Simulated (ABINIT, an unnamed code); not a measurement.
# PbBrCl (P4/nmm): G0W0 with ABINIT, start to end, part 2 of 3

How does a plane-wave GW calculation on PbBrCl (P4/nmm) run from the first input to the gap?

ABINIT 10.8.3; LDA and many-body steps on it, plane waves. Known limits of the many-body steps: not at the basis limit; no spin-orbit coupling; coarse k mesh.

So far. Step 2 (Ground state): The gap is indirect, with the least direct gap 0.14 eV higher.

### Step 3. Bands along the symmetry lines

Level of this step: DFT, LDA, plane waves, norm-conserving pseudopotentials (ABINIT).

The cheap functional maps the bands first; the places of the edges decide which points the dearer methods must see.

The input, run.abi:

```
acell 3*1.0 Angstrom
rprim 
  4.703055000000 0.000000000000 0.000000000000
  0.000000000000 4.703055000000 0.000000000000
  0.000000000000 0.000000000000 7.902407000000
ntypat 3
znucl 82 35 17
natom 6
typat 1 1 2 2 3 3
xred 
  0.500000000000 0.000000000000 0.766938000000
  0.000000000000 0.500000000000 0.233062000000
  0.000000000000 0.500000000000 0.635174000000
  0.500000000000 0.000000000000 0.364826000000
  0.000000000000 0.000000000000 0.000000000000
  0.500000000000 0.500000000000 0.000000000000
pp_dirpath "pseudos"
pseudos "Pb.upf, Br.upf, Cl.upf"
ecut 34
iscf -2
irdden 1
kptopt 0
nkpt 75
kpt 
  0.00000000 0.00000000 0.00000000
  0.00000000 0.06250000 0.00000000
  0.00000000 0.12500000 0.00000000
  0.00000000 0.18750000 0.00000000
  0.00000000 0.25000000 0.00000000
  0.00000000 0.31250000 0.00000000
  0.00000000 0.37500000 0.00000000
  0.00000000 0.43750000 0.00000000
  0.00000000 0.50000000 0.00000000
  0.06250000 0.50000000 0.00000000
  0.12500000 0.50000000 0.00000000
  0.18750000 0.50000000 0.00000000
  0.25000000 0.50000000 0.00000000
  0.31250000 0.50000000 0.00000000
  0.37500000 0.50000000 0.00000000
  0.43750000 0.50000000 0.00000000
  0.50000000 0.50000000 0.00000000
  0.43750000 0.43750000 0.00000000
  0.37500000 0.37500000 0.00000000
  0.31250000 0.31250000 0.00000000
  0.25000000 0.25000000 0.00000000
  0.18750000 0.18750000 0.00000000
  0.12500000 0.12500000 0.00000000
  0.06250000 0.06250000 0.00000000
  0.00000000 0.00000000 0.00000000
  0.00000000 0.00000000 0.06250000
  0.00000000 0.00000000 0.12500000
  0.00000000 0.00000000 0.18750000
  0.00000000 0.00000000 0.25000000
  0.00000000 0.00000000 0.31250000
  0.00000000 0.00000000 0.37500000
  0.00000000 0.00000000 0.43750000
  0.00000000 0.00000000 0.50000000
  0.00000000 0.06250000 0.50000000
  0.00000000 0.12500000 0.50000000
  0.00000000 0.18750000 0.50000000
  0.00000000 0.25000000 0.50000000
  0.00000000 0.31250000 0.50000000
  0.00000000 0.37500000 0.50000000
  0.00000000 0.43750000 0.50000000
  0.00000000 0.50000000 0.50000000
  0.06250000 0.50000000 0.50000000
  0.12500000 0.50000000 0.50000000
  0.18750000 0.50000000 0.50000000
  0.25000000 0.50000000 0.50000000
  0.31250000 0.50000000 0.50000000
  0.37500000 0.50000000 0.50000000
  0.43750000 0.50000000 0.50000000
  0.50000000 0.50000000 0.50000000
  0.43750000 0.43750000 0.50000000
  0.37500000 0.37500000 0.50000000
  0.31250000 0.31250000 0.50000000
  0.25000000 0.25000000 0.50000000
  0.18750000 0.18750000 0.50000000
  0.12500000 0.12500000 0.50000000
  0.06250000 0.06250000 0.50000000
  0.00000000 0.00000000 0.50000000
  0.00000000 0.50000000 0.00000000
  0.00000000 0.50000000 0.06250000
  0.00000000 0.50000000 0.12500000
  0.00000000 0.50000000 0.18750000
  0.00000000 0.50000000 0.25000000
  0.00000000 0.50000000 0.31250000
  0.00000000 0.50000000 0.37500000
  0.00000000 0.50000000 0.43750000
  0.00000000 0.50000000 0.50000000
  0.50000000 0.50000000 0.00000000
  0.50000000 0.50000000 0.06250000
  0.50000000 0.50000000 0.12500000
  0.50000000 0.50000000 0.18750000
  0.50000000 0.50000000 0.25000000
  0.50000000 0.50000000 0.31250000
  0.50000000 0.50000000 0.37500000
  0.50000000 0.50000000 0.43750000
  0.50000000 0.50000000 0.50000000
istwfk *1
nband 53
nbdbuf 2
tolwfr 1e-08
nstep 40
prtwf 0
prtvol 0
indata_prefix "in"
outdata_prefix "out"
tmpdata_prefix "tmp"
```

On the command line:

```console
$ OMP_NUM_THREADS=1 mpirun -n 4 abinit run.abi > log
```

Numbers of over 12 decimals in the logs are rounded to 6 here.

Output:

```text
.Version 10.8.3 of ABINIT. v10.8.2 released Aug 2026.

 Symmetries : space group P4/n m m (#129); Bravais tP (primitive tetrag.)
[... echo of the input left out ...]
== DATASET  1 ==================================================================
-   mpi_nproc: 4, omp_nthreads: 1 (-1 if OMP is not activated)

--- !DatasetInfo
iteration_state: {dtset: 1, }
dimensions: {natom: 6, nkpt: 75, mband: 53, nsppol: 1, nspinor: 1, nspden: 1, mpw: 11248, }
cutoff_energies: {ecut:  34.0, pawecutdg:  -1.0, }
electrons: {nelect:   9.20000000E+01, charge:   0.00000000E+00, occopt:   1.00000000E+00, tsmear:   1.00000000E-02, }

 Real(R)+Recip(G) space primitive vectors, cartesian coordinates (Bohr,Bohr^-1):
 R(1)=  8.8874859  0.0000000  0.0000000  G(1)=  0.1125178  0.0000000  0.0000000
 R(2)=  0.0000000  8.8874859  0.0000000  G(2)=  0.0000000  0.1125178  0.0000000
 R(3)=  0.0000000  0.0000000 14.9333850  G(3)=  0.0000000  0.0000000  0.0669641
 Unit cell volume ucvol=  1.1795493E+03 bohr^3
 Angles (23,13,12)=  9.00000000E+01  9.00000000E+01  9.00000000E+01 degrees

 getcut: wavevector=  0.0000  0.0000  0.0000  ngfft=  48  48  80
         ecut(hartree)=     34.000   => boxcut(ratio)=   2.04093

--- Pseudopotential description ------------------------------------------------
- Pb Generated using ONCVPSP code by D. R. Hamann
- 82.00000  22.00000  180309                  znucl, zion, pspdat
12 -1012 2 -1 1638                            pspcod,pspxc,lmax,lloc,mmax
     nproj     2     2     2
  pspatm : epsatm=   27.30978712
         --- l  ekb(1:nproj) -->
             0   16.851372    2.162897
             1    7.374276    1.238028
             2    3.349308    0.414357
 pspatm: atomic psp has been read  and splines computed

- Br Generated using ONCVPSP code by D. R. Hamann
- 35.00000  17.00000  201210                  znucl, zion, pspdat
12 -1012 2 -1 1084                            pspcod,pspxc,lmax,lloc,mmax
     nproj     2     2     2
  pspatm : epsatm=   31.36108882
         --- l  ekb(1:nproj) -->
[...]
pspatm: atomic psp has been read  and splines computed

- Cl Generated using ONCVPSP code by D. R. Hamann
- 17.00000   7.00000  180309                  znucl, zion, pspdat
12 -1012 2 -1 1016                            pspcod,pspxc,lmax,lloc,mmax
     nproj     2     2     2
  pspatm : epsatm=    8.88507506
         --- l  ekb(1:nproj) -->
[...]
pspatm: atomic psp has been read  and splines computed

--------------------------------------------------------------------------------

================================================================================
 prteigrs : about to open file out_EIG
 Non-SCF case, kpt    1 (  0.00000  0.00000  0.00000), residuals and eigenvalues=
  4.79E-09  4.64E-09  2.62E-09  4.26E-09  3.74E-09  7.23E-09  2.62E-09  5.05E-09
  5.36E-09  2.21E-09  1.21E-09  2.69E-09  1.47E-09  6.18E-09  1.99E-09  6.88E-09
[...]
1.5891E-03  1.5891E-03  5.3994E-02  5.3994E-02  5.6723E-02  5.6723E-02
  6.1208E-02  6.1208E-02  8.5593E-02  8.5593E-02  2.3663E-01  2.3663E-01
[...]
--- !ResultsGS
iteration_state: {dtset: 1, }
comment   : Summary of ground state results
lattice_vectors:
- [  8.8874859,   0.0000000,   0.0000000, ]
- [  0.0000000,   8.8874859,   0.0000000, ]
- [  0.0000000,   0.0000000,  14.9333850, ]
lattice_lengths: [   8.88749,    8.88749,   14.93338, ]
lattice_angles: [ 90.000,  90.000,  90.000, ] # degrees, (23, 13, 12)
lattice_volume:   1.1795493E+03
convergence: {deltae:  0.000E+00, res2:  0.000E+00, residm:  9.999E-09, diffor:  0.000E+00, }
etotal    :  -7.32323852E+02
entropy   :   0.00000000E+00
fermie    :   9.48618493E-02
cartesian_stress_tensor: null
pressure_GPa: null
xred      :
- [  5.0000E-01,   0.0000E+00,   7.6694E-01, Pb]
- [  0.0000E+00,   5.0000E-01,   2.3306E-01, Pb]
- [  0.0000E+00,   5.0000E-01,   6.3517E-01, Br]
- [  5.0000E-01,   0.0000E+00,   3.6483E-01, Br]
- [  0.0000E+00,   0.0000E+00,   0.0000E+00, Cl]
- [  5.0000E-01,   5.0000E-01,   0.0000E+00, Cl]
cartesian_forces: null
force_length_stats: {min: null, max: null, mean: null, }

 Integrated electronic density in atomic spheres:
 ------------------------------------------------
 Atom  Sphere_radius  Integrated_density
[...]
================================================================================

 ----iterations are completed or convergence reached----

 Mean square residual over all n,k,spin=   52.130E-10; max=  99.994E-10
 reduced coordinates (array xred) for    6 atoms
[...]
0.000000000000      0.000000000000      0.000000000000
       0.500000000000      0.500000000000      0.000000000000

 cartesian coordinates (angstrom) at end:
    1      2.351527     0.000000     6.060656
    2      0.000000     2.351527     1.841751
    3      0.000000     2.351527     5.019403
    4      2.351527     0.000000     2.883004
    5      0.000000     0.000000     0.000000
    6      2.351527     2.351527     0.000000
 length scales=  1.889726125908  1.889726125908  1.889726125908 bohr
              =  1.000000000000  1.000000000000  1.000000000000 angstroms
 prteigrs : about to open file out_EIG
 Eigenvalues (hartree) for nkpt=  75  k points:
 kpt#   1, nband= 53, wtk=  1.00000, kpt=  0.0000  0.0000  0.0000 (reduced coord)
[...]
kpt#   2, nband= 53, wtk=  1.00000, kpt=  0.0000  0.0625  0.0000 (reduced coord)
[...]
kpt#   3, nband= 53, wtk=  1.00000, kpt=  0.0000  0.1250  0.0000 (reduced coord)
[...]
kpt#  74, nband= 53, wtk=  1.00000, kpt=  0.5000  0.5000  0.4375 (reduced coord)
[...]
0.28525    0.28525    0.30127    0.30127    0.42646
 kpt#  75, nband= 53, wtk=  1.00000, kpt=  0.5000  0.5000  0.5000 (reduced coord)
[...]
-0.16318   -0.16318   -0.02353   -0.02353    0.00159    0.00159    0.05399    0.05399
   0.05672    0.05672    0.06121    0.06121    0.08559    0.08559    0.23663    0.23663
   0.28625    0.28625    0.30184    0.30184    0.42750

== END DATASET(S) ==============================================================
================================================================================

 -outvars: echo values of variables after computation  --------
            nband          53
             nkpt          75
          spgroup         129
 [... the other variables as echoed above ...]

 Calculation completed.
```

This step gave:

| Item | Value |
| --- | --- |
| gap | 2.894 eV |
| k of the valence top | 0, 0, 0.5 |
| k of the conduction bottom | 0.3125, 0.3125, 0.5 |
| least direct gap | 3.085 eV |

The gap is 2.894 eV, −0.053 eV from the run before at this level.

Electronic bands along the path, in eV, zero at the top of the highest filled band:

| point | band 43 | band 44 | band 45 | band 46 | band 47 | band 48 | band 49 | band 50 |
| --- | --- | --- | --- | --- | --- | --- | --- | --- |
| Γ | -0.74 | -0.53 | -0.53 | -0.52 | 3.83 | 3.92 | 3.92 | 4.06 |
| halfway | -0.56 | -0.48 | -0.23 | -0.16 | 3.23 | 3.64 | 4.27 | 4.61 |
| X | -0.51 | -0.51 | -0.22 | -0.22 | 3.53 | 3.53 | 3.73 | 3.73 |
| halfway | -0.31 | -0.31 | -0.17 | -0.17 | 4.04 | 4.04 | 4.31 | 4.31 |
| M | -0.19 | -0.19 | -0.11 | -0.11 | 4.21 | 4.21 | 4.50 | 4.50 |
| halfway | -0.48 | -0.47 | -0.26 | -0.12 | 3.13 | 4.05 | 4.58 | 4.61 |
| Γ | -0.74 | -0.53 | -0.53 | -0.52 | 3.83 | 3.92 | 3.92 | 4.06 |
| halfway | -0.53 | -0.39 | -0.39 | -0.35 | 3.47 | 3.70 | 4.09 | 4.09 |
| Z | -0.28 | -0.28 | -0.24 | 0.00 | 3.14 | 3.32 | 4.37 | 4.37 |
| halfway | -0.41 | -0.32 | -0.32 | -0.08 | 3.62 | 3.99 | 4.16 | 4.16 |
| R | -0.54 | -0.54 | -0.13 | -0.13 | 3.27 | 3.27 | 3.89 | 3.89 |
| halfway | -0.50 | -0.50 | -0.35 | -0.35 | 3.35 | 3.35 | 4.82 | 4.82 |
| A | -0.92 | -0.92 | -0.25 | -0.25 | 3.86 | 3.86 | 5.21 | 5.21 |
| halfway | -0.48 | -0.47 | -0.31 | -0.14 | 2.95 | 4.11 | 4.26 | 4.50 |
| Z | -0.28 | -0.28 | -0.24 | 0.00 | 3.14 | 3.32 | 4.37 | 4.37 |
| jump to X | -0.51 | -0.51 | -0.22 | -0.22 | 3.53 | 3.53 | 3.73 | 3.73 |
| halfway | -0.49 | -0.49 | -0.21 | -0.21 | 3.40 | 3.40 | 3.81 | 3.81 |
| R | -0.54 | -0.54 | -0.13 | -0.13 | 3.27 | 3.27 | 3.89 | 3.89 |
| jump to M | -0.19 | -0.19 | -0.11 | -0.11 | 4.21 | 4.21 | 4.50 | 4.50 |
| halfway | -0.45 | -0.45 | -0.25 | -0.25 | 4.00 | 4.00 | 4.86 | 4.86 |
| A | -0.92 | -0.92 | -0.25 | -0.25 | 3.86 | 3.86 | 5.21 | 5.21 |

### Step 4. Empty states on the mesh, 2×2×1 mesh, 362 bands

The sums over transitions need many empty states on a uniform mesh; this step solves for them.

The input, run.abi:

```
acell 3*1.0 Angstrom
rprim 
  4.703055000000 0.000000000000 0.000000000000
  0.000000000000 4.703055000000 0.000000000000
  0.000000000000 0.000000000000 7.902407000000
ntypat 3
znucl 82 35 17
natom 6
typat 1 1 2 2 3 3
xred 
  0.500000000000 0.000000000000 0.766938000000
  0.000000000000 0.500000000000 0.233062000000
  0.000000000000 0.500000000000 0.635174000000
  0.500000000000 0.000000000000 0.364826000000
  0.000000000000 0.000000000000 0.000000000000
  0.500000000000 0.500000000000 0.000000000000
pp_dirpath "pseudos"
pseudos "Pb.upf, Br.upf, Cl.upf"
ecut 34
ngkpt 2 2 1
nshiftk 1
shiftk 0 0 0
kptopt 1
chksymbreak 0
iscf -2
irdden 1
istwfk *1
nband 362
nbdbuf 32
tolwfr 1e-09
nstep 60
prtvol 0
indata_prefix "in"
outdata_prefix "out"
tmpdata_prefix "tmp"
```

Output:

```text
.Version 10.8.3 of ABINIT. v10.8.2 released Aug 2026.

 Symmetries : space group P4/n m m (#129); Bravais tP (primitive tetrag.)
[... echo of the input left out ...]
== DATASET  1 ==================================================================
-   mpi_nproc: 4, omp_nthreads: 1 (-1 if OMP is not activated)
-    --> not optimal distribution: autoparal keyword recommended in input file <--

--- !DatasetInfo
iteration_state: {dtset: 1, }
dimensions: {natom: 6, nkpt: 3, mband: 362, nsppol: 1, nspinor: 1, nspden: 1, mpw: 11227, }
cutoff_energies: {ecut:  34.0, pawecutdg:  -1.0, }
electrons: {nelect:   9.20000000E+01, charge:   0.00000000E+00, occopt:   1.00000000E+00, tsmear:   1.00000000E-02, }

 Real(R)+Recip(G) space primitive vectors, cartesian coordinates (Bohr,Bohr^-1):
 R(1)=  8.8874859  0.0000000  0.0000000  G(1)=  0.1125178  0.0000000  0.0000000
 R(2)=  0.0000000  8.8874859  0.0000000  G(2)=  0.0000000  0.1125178  0.0000000
 R(3)=  0.0000000  0.0000000 14.9333850  G(3)=  0.0000000  0.0000000  0.0669641
 Unit cell volume ucvol=  1.1795493E+03 bohr^3
 Angles (23,13,12)=  9.00000000E+01  9.00000000E+01  9.00000000E+01 degrees

 getcut: wavevector=  0.0000  0.0000  0.0000  ngfft=  48  48  80
         ecut(hartree)=     34.000   => boxcut(ratio)=   2.04093

--- Pseudopotential description ------------------------------------------------
- Pb Generated using ONCVPSP code by D. R. Hamann
- 82.00000  22.00000  180309                  znucl, zion, pspdat
12 -1012 2 -1 1638                            pspcod,pspxc,lmax,lloc,mmax
     nproj     2     2     2
  pspatm : epsatm=   27.30978712
         --- l  ekb(1:nproj) -->
             0   16.851372    2.162897
             1    7.374276    1.238028
             2    3.349308    0.414357
 pspatm: atomic psp has been read  and splines computed

- Br Generated using ONCVPSP code by D. R. Hamann
- 35.00000  17.00000  201210                  znucl, zion, pspdat
12 -1012 2 -1 1084                            pspcod,pspxc,lmax,lloc,mmax
     nproj     2     2     2
  pspatm : epsatm=   31.36108882
         --- l  ekb(1:nproj) -->
[...]
pspatm: atomic psp has been read  and splines computed

- Cl Generated using ONCVPSP code by D. R. Hamann
- 17.00000   7.00000  180309                  znucl, zion, pspdat
12 -1012 2 -1 1016                            pspcod,pspxc,lmax,lloc,mmax
     nproj     2     2     2
  pspatm : epsatm=    8.88507506
         --- l  ekb(1:nproj) -->
[...]
pspatm: atomic psp has been read  and splines computed

--------------------------------------------------------------------------------

================================================================================
 prteigrs : about to open file out_EIG
 Non-SCF case, kpt    1 (  0.00000  0.00000  0.00000), residuals and eigenvalues=
  6.73E-10  5.10E-10  2.40E-10  3.59E-10  2.37E-10  3.27E-10  2.33E-10  3.38E-10
[...]
1.51E-10  2.03E-10  2.33E-10  5.40E-10  2.79E-10  9.06E-10  2.19E-10  8.86E-10
[...]
9.50E-05  5.98E-04
 -5.0035E+00 -5.0035E+00 -2.8555E+00 -2.8555E+00 -2.8555E+00 -2.8555E+00
 -2.8545E+00 -2.8545E+00 -2.0734E+00 -2.0734E+00 -2.0734E+00 -2.0734E+00
 -2.0730E+00 -2.0730E+00 -2.0730E+00 -2.0730E+00 -2.0729E+00 -2.0729E+00
[...]
2.9255E+00  2.9522E+00  2.9802E+00  2.9869E+00  2.9870E+00  2.9980E+00
  3.0095E+00  3.0127E+00  3.0159E+00  3.0238E+00  3.0307E+00  3.0358E+00
  3.0380E+00  3.0392E+00
 prteigrs : prtvol=0 or 1, do not print more k-points.

--- !ResultsGS
iteration_state: {dtset: 1, }
comment   : Summary of ground state results
lattice_vectors:
- [  8.8874859,   0.0000000,   0.0000000, ]
- [  0.0000000,   8.8874859,   0.0000000, ]
- [  0.0000000,   0.0000000,  14.9333850, ]
lattice_lengths: [   8.88749,    8.88749,   14.93338, ]
lattice_angles: [ 90.000,  90.000,  90.000, ] # degrees, (23, 13, 12)
lattice_volume:   1.1795493E+03
convergence: {deltae:  0.000E+00, res2:  0.000E+00, residm:  9.980E-10, diffor:  0.000E+00, }
etotal    :  -7.32323852E+02
entropy   :   0.00000000E+00
fermie    :   9.48618493E-02
cartesian_stress_tensor: null
pressure_GPa: null
xred      :
- [  5.0000E-01,   0.0000E+00,   7.6694E-01, Pb]
- [  0.0000E+00,   5.0000E-01,   2.3306E-01, Pb]
- [  0.0000E+00,   5.0000E-01,   6.3517E-01, Br]
- [  5.0000E-01,   0.0000E+00,   3.6483E-01, Br]
- [  0.0000E+00,   0.0000E+00,   0.0000E+00, Cl]
- [  5.0000E-01,   5.0000E-01,   0.0000E+00, Cl]
cartesian_forces: null
force_length_stats: {min: null, max: null, mean: null, }

 Integrated electronic density in atomic spheres:
 ------------------------------------------------
 Atom  Sphere_radius  Integrated_density
[...]
================================================================================

 ----iterations are completed or convergence reached----

 Mean square residual over all n,k,spin=   47.817E-11; max=  99.800E-11
 reduced coordinates (array xred) for    6 atoms
[...]
0.000000000000      0.000000000000      0.000000000000
       0.500000000000      0.500000000000      0.000000000000

 cartesian coordinates (angstrom) at end:
    1      2.351527     0.000000     6.060656
    2      0.000000     2.351527     1.841751
    3      0.000000     2.351527     5.019403
    4      2.351527     0.000000     2.883004
    5      0.000000     0.000000     0.000000
    6      2.351527     2.351527     0.000000
 length scales=  1.889726125908  1.889726125908  1.889726125908 bohr
              =  1.000000000000  1.000000000000  1.000000000000 angstroms
 prteigrs : about to open file out_EIG
 Eigenvalues (hartree) for nkpt=   3  k points:
 kpt#   1, nband=362, wtk=  0.25000, kpt=  0.0000  0.0000  0.0000 (reduced coord)
[...]
2.89239    2.89239    2.91697    2.92023    2.92552    2.95221    2.98024    2.98690
   2.98703    2.99797    3.00947    3.01268    3.01588    3.02378    3.03072    3.03580
   3.03795    3.03925
 prteigrs : prtvol=0 or 1, do not print more k-points.

== END DATASET(S) ==============================================================
================================================================================

 -outvars: echo values of variables after computation  --------
            nband         362
             nkpt           3
          spgroup         129
 [... the other variables as echoed above ...]

 Calculation completed.
```

Hardware: 4 MPI ranks.

Numbers from this step:

| Property | Result |
| --- | --- |
| gap | 3.637 eV |
| k of the valence top | 0.5, 0.5, 0 |
| k of the conduction bottom | 0.5, 0, 0 |
| least direct gap | 3.748 eV |
| k points computed | 3 |
| lowest point of the top converged band, above the valence top | 72.9450 eV |

On this mesh the gap is 3.637 eV. The earlier step found 2.947 eV, so this mesh misses an edge.

(Part 2 of 3 ends here.)

[Paths, hosts, dates, memory and timing lines, banners, echoed tables and standing remarks are left out of the program output.]

[Logs are printed without paths, hosts, clocks, repeated set-up lines and the standing remarks that a program may print on its own settings, such as how far it seeks lower states.]

[Runs of the session that timed out or met a known fault of the program may be left out.]

[Hosts, paths, dates, database ids (printed as entryN), source tags and the programs' standing remarks are cut or masked in the printed files.]

[G0W0 gaps are taken among the corrected bands and points alone; a level outside them can change the order at an edge.]

[Where the unnamed code stands beside ABINIT at settings called matched, ABINIT's density can come from a denser mesh and the files from another edition; pairs whose starting gaps differed by over 0.03 eV were left out, so agreement reads better than it is.]
